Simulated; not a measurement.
# The (100) face of CsCl-type MgRh (slab Mg4Rh5): surface electronic structure, part 2 of 3

Aim: the bands that angle-resolved photoemission would see on the (100) face of CsCl-type MgRh (slab Mg4Rh5), and the vacuum level.

DFT, PBEsol, plane-wave PAW, default files, scalar-relativistic.

So far, work function, upper face (eV): step 2 (relaxation) 4.54.

### 3. Bands by layer (continued)

Peaks of A(k,E) at the labelled points: for each region the eleven nearest the zero at most, each over 6 % of that point's highest, and the highest may be left out; weight and spread sum the levels within three half widths or 0.3 eV, so near peaks share levels. Peaks of the spectral function, the first 40 of 85 rows:

```tsv
point	weight on	E (eV)	A (1/eV)	weight near the peak	rms spread of levels (eV)
M	total	-3.72	4.005	3	0.226
M	total	-3.1	6.946	7	0.224
M	total	-2.76	9.028	7	0.207
M	total	-2.16	6.483	4	0.184
M	total	-1.36	5.589	5	0.199
M	total	-0.98	7.262	5	0.199
M	total	0.12	3.248	1	0
M	total	0.66	9.572	6	0.124
M	total	1.2	5.759	4	0.166
M	top	-3.68	0.304	0.136	0.21
M	top	-2.7	2.785	1.678	0.152
M	top	-2.16	1.576	0.876	0.163
M	top	-1.36	1.7	1.394	0.202
M	top	-0.98	1.834	1.394	0.202
M	top	0.1	0.849	0.314	0
M	top	0.88	2.388	1.473	0.166
M	middle	-3.84	1.011	0.394	0.047
M	middle	-3.12	2.429	1.63	0.157
M	middle	-2.48	1.573	1.533	0.219
M	middle	-2.18	2.341	1.46	0.164
M	middle	-1.36	0.81	1.027	0.164
M	middle	-0.96	1.88	1.027	0.164
M	middle	0.7	2.786	1.253	0.026
M	middle	1.22	2.172	0.909	0.005
Γ	total	-5.4	2.336	1	0
Γ	total	-4.3	2.632	2	0.209
Γ	total	-3.88	2.748	2	0.209
Γ	total	-2.88	7.963	5	0.135
Γ	total	-2.26	9.37	5	0.137
Γ	total	-1.22	6.956	4	0.097
Γ	total	-1.12	7.094	4	0.097
Γ	total	-0.6	6.828	6	0.193
Γ	total	-0.14	14.32	9	0.139
Γ	total	0.42	6.143	4	0.157
Γ	top	-6.36	0.493	0.213	0
Γ	top	-5.4	0.566	0.245	0
Γ	top	-4.3	0.78	0.539	0.206
Γ	top	-3.88	0.606	0.539	0.206
Γ	top	-2.26	3.219	1.575	0.072
Γ	top	-1.08	1.061	0.483	0.092
```

The DOS has structure finer than the step of the table below, so its rows give means over 0.5 eV, whole bins alone (the curve runs from -8.72 to 3.67 eV). Peaks (eV: height): total -3.62: 7.92, -2.52: 18.1, -1.02: 21.0; Rh 4d -3.62: 4.85, -2.52: 15.5, -1.02: 19.8; Rh 5s -3.92: 1.26, -2.52: 1.44, 1.98: 1.23, 2.98: 0.844; Mg 3s -5.83: 0.514, -3.73: 2.03, -2.73: 0.700, 0.47: 0.532; Rh 5p* -2.42: 0.324, 1.48: 0.471, 2.08: 0.844, 3.27: 0.846.

* holds the states left over by the projection beside any projected weight of its own, shared among the starred shells. DOS against E, zero at the Fermi level; means over each step; values in states/eV/cell:

```tsv
E (eV)	total	Rh 4d	Rh 5s	Mg 3s	Rh 5p*	Mg 3p*
-7.5	3.1e-5	0	1.6e-5	1.5e-5	0	0
-7.0	0.103	1.6e-4	0.0540	0.0480	3.5e-4	8.1e-5
-6.5	0.469	0.00280	0.245	0.217	0.00288	5.1e-4
-6.0	0.777	0.0138	0.400	0.355	0.00728	0.00120
-5.5	0.943	0.0388	0.473	0.419	0.0112	0.00196
-5.0	1.39	0.113	0.671	0.587	0.0184	0.00373
-4.5	1.78	0.296	0.781	0.671	0.0249	0.00660
-4.0	4.12	1.72	1.13	1.21	0.0472	0.0182
-3.5	6.35	4.09	0.776	1.38	0.0674	0.0380
-3.0	6.26	4.93	0.678	0.490	0.0924	0.0657
-2.5	16.5	14.2	1.23	0.503	0.287	0.215
-2.0	11.0	10.1	0.459	0.133	0.220	0.169
-1.5	13.0	12.1	0.340	0.138	0.240	0.186
-1.0	19.0	17.9	0.613	0.228	0.182	0.138
-0.5	17.3	15.8	0.575	0.447	0.232	0.176
0.0	9.99	8.70	0.470	0.438	0.216	0.166
0.5	3.99	2.68	0.550	0.444	0.174	0.133
1.0	2.75	1.10	0.828	0.374	0.250	0.196
1.5	3.23	1.15	1.08	0.277	0.403	0.320
2.0	3.68	1.05	1.13	0.340	0.647	0.516
2.5	2.75	0.666	0.751	0.334	0.554	0.442
3.0	2.92	0.476	0.675	0.390	0.768	0.613
```

Sums over each group's atoms; a table of it gives point samples, which can step over narrow peaks. DOS of the group against E, zero at the Fermi level; 7 of 10 lines; values in states/eV:

```tsv
E (eV)	other layers: Rh 4d	layer 1: Rh 4d	layer 3: Rh 4d	middle: Rh 4d	other layers: Mg 3s	other layers: Rh 5s	middle: Rh 5s
-8.68	0	0	0	0	0	0	0
-8.28	0	0	0	0	0	0	0
-7.67	0	0	0	0	0	0	0
-7.28	0	0	0	0	7.9e-5	3.2e-5	4.0e-5
-6.67	3.2e-4	2.1e-4	1.2e-4	5.6e-5	0.139	0.0558	0.0706
-6.28	0.00276	9.7e-4	0.00179	9.8e-4	0.277	0.151	0.0967
-5.67	0.00751	0.00320	0.00430	0.00580	0.273	0.156	0.0908
-5.28	0.0233	0.00946	0.0138	0.0240	0.401	0.244	0.161
-4.67	0.0693	0.0253	0.0440	0.0404	0.407	0.244	0.160
-4.28	0.171	0.0526	0.118	0.0924	0.542	0.324	0.242
-3.88	0.979	0.206	0.773	0.634	1.14	0.494	0.236
-3.27	1.12	0.282	0.834	0.901	0.522	0.170	0.0782
-2.88	2.65	0.548	2.10	1.81	0.444	0.315	0.281
-2.27	5.56	2.75	2.80	2.87	0.246	0.429	0.0689
-1.88	3.45	2.08	1.38	1.65	0.0450	0.148	0.0328
-1.27	5.85	2.83	3.02	3.14	0.120	0.169	0.113
-0.88	7.15	3.82	3.33	3.99	0.225	0.250	0.119
-0.47	6.40	4.06	2.34	3.02	0.364	0.219	0.137
-0.07	5.09	3.50	1.60	1.00	0.350	0.206	0.0640
0.12	2.27	1.40	0.863	0.575	0.286	0.194	0.0534
0.53	1.22	0.741	0.477	0.469	0.343	0.296	0.0408
1.12	0.440	0.261	0.179	0.166	0.308	0.450	0.104
1.52	0.431	0.179	0.252	0.286	0.210	0.447	0.173
2.12	0.406	0.182	0.225	0.230	0.350	0.428	0.189
2.52	0.244	0.103	0.141	0.178	0.243	0.279	0.174
3.12	0.154	0.0486	0.106	0.135	0.280	0.217	0.180
3.52	0.110	0.0406	0.0693	0.0813	0.210	0.119	0.0894
```

This run's widths, added to any smearing of the DOS itself: Gaussian 0.15 eV, Lorentzian 0.1 eV plus 0.03 an eV of depth. Intensity against binding energy, zero at the Fermi level; values in % of the maximum within 13 eV:

```tsv
binding energy (eV)	21.2 eV	100 eV	250 eV	1486.7 eV	5414.7 eV
-1.0	1.24	1.32	1.25	1.24	1.27
-0.5	2.68	2.86	2.71	2.67	2.72
0.0	35.2	38.5	35.6	34.6	35.0
0.5	88.0	91.6	88.5	87.4	87.8
1.0	99.1	98.9	99.1	99.2	99.2
1.5	69.2	69.1	69.1	69.0	68.7
2.0	56.6	58.3	56.8	56.6	57.5
2.5	73.5	76.8	73.6	75.3	80.7
3.0	27.9	32.0	28.1	29.2	33.5
3.5	22.8	33.6	23.5	24.2	30.4
4.0	10.8	23.2	11.9	12.4	20.6
4.5	3.57	12.1	4.37	4.58	10.6
5.0	1.92	9.11	2.61	2.76	7.88
5.5	1.12	6.22	1.61	1.71	5.36
6.0	0.751	4.79	1.15	1.23	4.14
6.5	0.495	2.95	0.739	0.793	2.61
7.0	0.306	1.13	0.388	0.408	1.03
7.5	0.217	0.461	0.240	0.247	0.425
8.0	0.175	0.313	0.188	0.192	0.292
8.5	0.146	0.240	0.155	0.158	0.225
```

Maxima picked by a test of local sharpness, so broad peaks and shoulders can be missing; peaks within 0.45 eV of a curve's cut are left out. Valence peaks, by row:

```tsv
photon energy (eV)	binding energy (eV)	height (% of the maximum within 13 eV)	main shell	its share (%)
21.2	3.55	23.18	Rh 4d	95.45
21.2	2.45	74.87	Rh 4d	99.26
21.2	0.95	100	Rh 4d	99.67
100	3.65	36.26	Rh 4d	52.22
100	2.45	78.22	Rh 4d	86.77
100	0.95	100	Rh 4d	94.17
250	3.6	24.03	Rh 4d	89.99
250	2.4	75.01	Rh 4d	98.02
250	0.95	100	Rh 4d	99.12
1487	3.6	24.77	Rh 4d	90.4
1487	2.45	76.52	Rh 4d	97.51
1487	0.95	100	Rh 4d	98.94
5415	3.65	32.08	Rh 4d	65.42
5415	2.45	81.71	Rh 4d	87.23
5415	0.95	100	Rh 4d	94.26
```

The planar mean, electrostatic potential oscillates, so the rows of the table below give means over windows of 1 Å about each position, cut where the curve ends. Its maxima inside the range that stand out by 2 % of the span (Å: eV): 8.1: -5.36, 9.2: -4.17, 11.0: -3.86, 12.3: -3.60, 14.1: -3.60, 15.4: -3.86, 17.2: -4.17, 18.3: -5.36. Its minima: 7.2: -15.3, 8.7: -9.24, 10.1: -15.7, 11.6: -9.12, 13.2: -15.5, 14.8: -9.12, 16.3: -15.7, 17.7: -9.24, 19.2: -15.3.

From the Fermi level. Table of planar mean, electrostatic potential by z; means over each step:

z (Å), planar mean, electrostatic potential (eV) and a bar from the least value:
```
        0        4.5 ##############################
        1        4.5 ##############################
        2        4.5 ##############################
        3        4.5 ##############################
        4        4.5 ##############################
        5        4.4 ##############################
        6        2.4 ##########################
        7      -11.4 ###
        8       -8.0 #########
        9       -6.7 ###########
       10      -12.9 
       11       -6.5 ###########
       12       -6.4 ###########
       13      -12.3 #
       14       -6.6 ###########
       15       -6.8 ##########
       16      -11.8 ##
       17       -7.6 #########
       18       -7.5 #########
       19      -12.5 #
       20       -2.0 ###################
       21        4.2 #############################
       22        4.5 ##############################
       23        4.5 ##############################
       24        4.5 ##############################
       25        4.5 ##############################
       26        4.5 ##############################
```

Shapes are the site's partial DOS without matrix elements, which overweights lines from ligand s bands. Table of intensity by emission energy less the core level's binding energy, zero at the Fermi level; read off at these points; values in % of the unpolarised maximum:

```tsv
emission energy less the core level's binding energy (eV)	Rh L-beta2	Mg L2,3
-8.72	3.73	0.301
-8.43	4.08	0.369
-8.22	4.35	0.431
-7.92	4.80	0.569
-7.62	5.32	0.841
-7.33	5.95	1.69
-7.12	6.42	3.27
-6.83	7.26	7.93
-6.53	8.27	14.0
-6.22	9.52	19.9
-6.03	10.5	23.1
-5.72	12.3	26.9
-5.42	14.6	31.8
-5.22	16.4	36.4
-4.92	19.8	41.2
-4.62	24.2	45.6
-4.33	29.6	55.9
-4.12	33.9	69.9
-3.83	41.2	96.6
-3.52	49.5	89.8
-3.23	58.8	54.7
-3.02	65.2	41.6
-2.73	74.6	39.2
-2.42	83.0	30.6
-2.12	89.6	16.7
-1.93	93.2	10.4
-1.62	97.4	9.12
-1.32	99.8	12.2
-1.23	100.0	13.2
-1.12	99.8	14.6
-0.82	96.7	22.5
-0.53	89.1	30.4
-0.23	77.8	28.9
-0.03	69.0	18.9
0.28	55.7	3.77
0.57	43.9	0.416
0.88	34.4	0.225
1.07	29.4	0.198
1.38	23.6	0.169
```

Window up to 3.7 eV. Shell moments, by row:

```tsv
element	shell	occupied states an atom	centre of occupied part (eV)	rms width of occupied part (eV)	centre up to the window's top (eV)	rms width up to the window's top (eV)
Rh	5s	0.8669	-3.285	1.696	-1.286	2.876
Rh	5p*	0.1547	-1.841	1.213	1.098	2.177
Rh	4d	8.739	-1.58	1.018	-1.308	1.292
Mg	3s	0.8838	-3.602	1.605	-2.133	2.822
Mg	3p*	0.1385	-1.675	1.034	1.239	2.047
```

Recipe: projected DOS times atomic cross section and asymmetry factor (linear light, 0° from the polarisation), occupied states only, Fermi edge at 300 K, a Lorentzian width of 0.1 eV growing by 0.03 eV per eV of binding energy, and a resolution of 0.15 eV. Each atom is damped by exp[−depth/(λ cos θ)], θ = 0° from the normal, λ from the universal curve. Curves are cut 10 eV under the photon energy, above any shell that the free atom's threshold puts out of reach, or at the lower edge of the window: 8.8 eV at 21.2 eV, 8.8 eV at 100 eV, 8.8 eV at 250 eV, 8.8 eV at 1486.7 eV and 8.8 eV at 5414.7 eV. A star in tables and legends marks shells that hold the states left over by the projection (2.3 % of the filled ones), a stand-in for orbitals that the files don't project on. Matrix elements of the solid and inelastic losses aren't modelled, nor non-dipole terms, which matter above 3 keV.

Share of each shell in the spectrum's area (%), by photon energy:

```tsv
shell	21.2 eV	100 eV	250 eV	1486.7 eV	5414.7 eV
Rh 5s	0.1	7.2	1.4	2.1	12.4
Rh 4d	98.7	81.4	96.9	96.6	84.3
Mg 3s	1.0	10.5	1.6	1.2	3.0
```

Regions along c: top from 17.0 to 23.2 Å, middle from 11.0 to 15.4 Å.

States with weight above 0.08 nearest the zero at M of the zone, within the window kept, -6.9 to 2.0 eV (levels that the program groups as degenerate share a row):

```tsv
E (eV)	weight, total	weight, top	weight, middle
-0.97	1.00	0.28	0.42
-0.96	2.00	0.47	0.40
0.10	1.00	0.31	0.10
0.59	1.00	0.01	0.05
0.60	1.00	0.01	0.00
0.66	1.00	0.19	0.24
0.70	1.00	0.00	0.95
0.89	1.00	0.50	0.00
0.89	1.00	0.50	0.00
1.22	2.00	0.27	0.91
```

States with weight above 0.08 nearest the zero at Γ of the zone, within the window kept, -6.9 to 2.0 eV (levels that the program groups as degenerate share a row):

```tsv
E (eV)	weight, total	weight, top	weight, middle
-0.62	2.00	0.34	1.16
-0.27	1.00	0.02	0.12
-0.25	1.00	0.02	0.01
-0.17	2.00	0.77	0.03
-0.11	1.00	0.00	0.88
-0.09	2.00	0.59	0.26
0.14	1.00	0.49	0.00
0.14	1.00	0.49	0.00
0.43	1.00	0.43	0.04
0.47	1.00	0.45	0.03
```

States with weight above 0.08 nearest the zero at X of the zone, within the window kept, -6.9 to 2.0 eV (levels that the program groups as degenerate share a row):

```tsv
E (eV)	weight, total	weight, top	weight, middle
-0.89	1.00	0.32	0.10
-0.79	1.00	0.49	0.00
-0.79	1.00	0.49	0.00
-0.51	1.00	0.24	0.32
-0.47	1.00	0.17	0.58
-0.47	1.00	0.21	0.20
-0.04	1.00	0.38	0.01
0.04	1.00	0.29	0.13
0.19	1.00	0.11	0.49
0.57	1.00	0.20	0.21
```

The largest force component on a free atom is 0.036 eV/Å, a little over the usual target of 0.03 eV/Å. At the Fermi level the DOS is 10.07 states/eV a cell, and on the broadened curves Rh 4d holds 88 % of the total there.

### 4. A slab without images along the normal

Cutting the Coulomb interaction along the normal removes the images by another route.

Contents of input.yaml:

```yaml
crystal:
  lattice:
    - [3.0992, 0.0, 0.0]
    - [0.0, 3.0992, 0.0]
    - [0.0, 0.0, 26.3968]
  atoms:
    - { symbol: Rh, position: [0.5, 0.5, 0.7269976186] }
    - { symbol: Mg, position: [1.0, 1.0, 0.6738499697] }
    - { symbol: Rh, position: [0.5, 0.5, 0.6166965879] }
    - { symbol: Mg, position: [1.0, 1.0, 0.558704085] }
    - { symbol: Rh, position: [0.5, 0.5, 0.5] }
    - { symbol: Mg, position: [1.0, 1.0, 0.441295915] }
    - { symbol: Rh, position: [0.5, 0.5, 0.3833034121] }
    - { symbol: Mg, position: [1.0, 1.0, 0.3261500303] }
    - { symbol: Rh, position: [0.5, 0.5, 0.2730023814] }
  periodic: [true, true, false]
kpoints:
  mp_grid: { grid: [12, 12, 1] }
scf:
  occupations: { method: fermi_dirac, width: 0.05 }
  n_extra_bands: 9
hamiltonian:
  xc: pbesol
  pseudopotentials: { kind: paw }
output:
  forces: true
  write_potential: true
  volumetric_format: []
  dos:
    projected: true
    de: 0.05
    e_range: [-30, 12]
    method: { smearing: { sigma: 0.15, scheme: gaussian } }
```

Command:

```sh
dft run input.yaml --threads 4 --pin off --max-ram 14336MiB --backend cpu --events-out ev --progress --plain --runs-dir out
```

Numbers of over 12 decimals in the logs are rounded to 6 here.

The program printed:

```text
Warning: crystal.periodic: the lattice vector that does not repeat stood 0.000° off the slab's normal, 26.397 Å along it as the deck builds it. The run solves the slab on a vector along the normal, 47.768 Å long, with every atom where it was (on the deck's vector they left 14.41 Å outside them, and the widest stretch free of ions among them is 1.55 Å). A fractional position that the run reports is one of the run's ce [...]
crystal.periodic: the lattice vector that does not repeat stood 0.000° off the slab's normal, 26.397 Å along it as the deck builds it. The run solves the slab on a vector along the normal, 47.768 Å long, with every atom where it was (on the deck's vector they left 14.41 Å outside them, and the widest stretch free of ions among them is 1.55 Å). A fractional position that the run reports is one of the run's cell, which [...]
[...]
Crystal: 9 atoms, lattice volume = 458.814 Å³
Basis set: ecut = 420 eV, 9023 PW (Γ), exchange–correlation on 48×48×640 points (8 copies of the dense FFT grid, shifted against one another)
Bands: 72, of which v1, the nominal top of the filled ones, is band 63 counted from 1 (62 counted from 0)
Symmetry: 16 space group operations
[...]
k-points: 28 of 144
[...]
SCF iter   1: F=—  HF=-39341.356100 eV  |F-HF|=—  |Δ(HF+E_count)|=         —  Δρ=5.67e-3  dr2=1.38e-1  ethr=1.77e-3  ⟨swp⟩=16.9  Hψ=13833  notcnv=0  defer=21
[...]
SCF iter   9: F=-39341.331620 eV  HF=-39341.331620 eV  |F-HF|=2.84e-8  |Δ(HF+E_count)|=   4.37e-7  Δρ=1.93e-6  dr2=2.34e-8  ethr=8.00e-11  ⟨swp⟩=26.0  Hψ=20478  notcnv=0
SCF 1 converged in 9 iterations: F = -39341.331620 eV  dr2 = 2.34e-8
[...]
SCF converged after 9 iterations
Free energy (F): -39341.331620 eV
[...]
Internal energy: -39341.249159 eV  (E = F + TS)
E sigma→0 (E₀):  -39341.290390 eV
Entropy (-TS):   -0.082461 eV (-9.162 meV/atom)
Fermi energy:    -4.549267 eV
[...]
--- Forces (eV/Å), atoms counted from 1 ---
  atom   1  Rh     0.00000000     0.00000000    -0.03605908
  atom   2  Mg     0.00000000     0.00000000     0.03250816
  atom   3  Rh     0.00000000     0.00000000     0.02786331
  atom   4  Mg     0.00000000     0.00000000    -0.14833557
  atom   5  Rh     0.00000000     0.00000000     0.00000000
  atom   6  Mg     0.00000000     0.00000000     0.14833557
  atom   7  Rh     0.00000000     0.00000000    -0.02786331
  atom   8  Mg     0.00000000     0.00000000    -0.03250816
  atom   9  Rh     0.00000000     0.00000000     0.03605908
  max |Σ_I F_I| component: 4.16e-17 eV/Å
--- Band table (eV; the first three rows and the last of 28) ---
  k-point 0: bands = [... 59 lower, -4.7184, -4.6620, -4.6342, -4.6342, -4.4140, -4.4137, -4.1200, -4.0809, ... 5 higher]
  k-point 1: bands = [... 59 lower, -4.7425, -4.7413, -4.7093, -4.6264, -4.4837, -4.4836, -3.9808, -3.9073, ... 5 higher]
  k-point 2: bands = [... 59 lower, -4.9644, -4.9520, -4.7005, -4.6733, -4.6544, -4.5987, -3.7241, -3.5291, ... 5 higher]
  k-point 27: bands = [... 59 lower, -3.6584, -3.6583, -3.3256, -3.3256, -2.3389, -2.3389, -1.1663, -1.1663, ... 5 higher]
  the weakly bound empty levels are not read free of the cell's end (no_gap_told)
```

Elapsed: 21 s, on 4 threads of Arm Neoverse V1, shared host; peak memory 1.4 GiB; 83 s of CPU time.

This step gave:

| Quantity | Value |
| --- | --- |
| Fermi energy | -4.549 eV |

The planar mean, electrostatic potential oscillates, so the rows of the table below give means over windows of 1 Å about each position, cut where the curve ends. Its maxima inside the range that stand out by 2 % of the span (Å: eV): 8.1: -5.35, 9.3: -4.20, 11.0: -3.89, 12.2: -3.69, 14.0: -3.79, 15.4: -3.85, 17.2: -4.17, 18.4: -5.38. Its minima: 7.2: -15.2, 8.7: -9.22, 10.2: -15.6, 11.6: -9.23, 13.1: -15.4, 14.8: -9.21, 16.3: -15.7, 17.8: -9.28, 19.1: -15.3.

From the Fermi level. Table of planar mean, electrostatic potential by z; means over each step:

```tsv
z (Å)	planar mean, electrostatic potential (eV)
0	4.55
1	4.55
2	4.55
3	4.55
4	4.54
5	4.42
6	2.39
7	-11.4
8	-7.98
9	-6.71
10	-12.9
11	-6.52
12	-6.44
13	-12.3
14	-6.62
15	-6.84
16	-11.8
17	-7.58
18	-7.46
19	-12.5
20	-2.00
21	4.18
22	4.52
23	4.55
24	4.55
25	4.55
26	4.55
27	4.55
28	4.55
29	4.55
30	4.55
31	4.55
32	4.55
33	4.55
34	4.55
35	4.55
36	4.55
37	4.55
38	4.55
39	4.55
40	4.55
41	4.55
42	4.55
43	4.55
44	4.55
45	4.55
46	4.55
47	4.55
```

The two runs compared:

```tsv
quantity	this run	base run	difference
work function, lower face (eV)	4.5493	4.5492	1.0e-4
```

The work function move by 0.00 eV at most against the base run, so this change doesn't matter for them.

[end of part 2 of 3]

[Logs are printed without paths, hosts, clocks, repeated set-up lines and the standing remarks that a program may print on its own settings, such as how far it seeks lower states.]

[Hosts, paths, dates, database ids (printed as entryN), source tags and the programs' standing remarks are cut or masked in the printed files.]

[Maps of the electrostatic potential energy from the program leave out the sawtooth potential of an applied field or a dipole correction, so their vacuum need not be flat; work functions include it.]
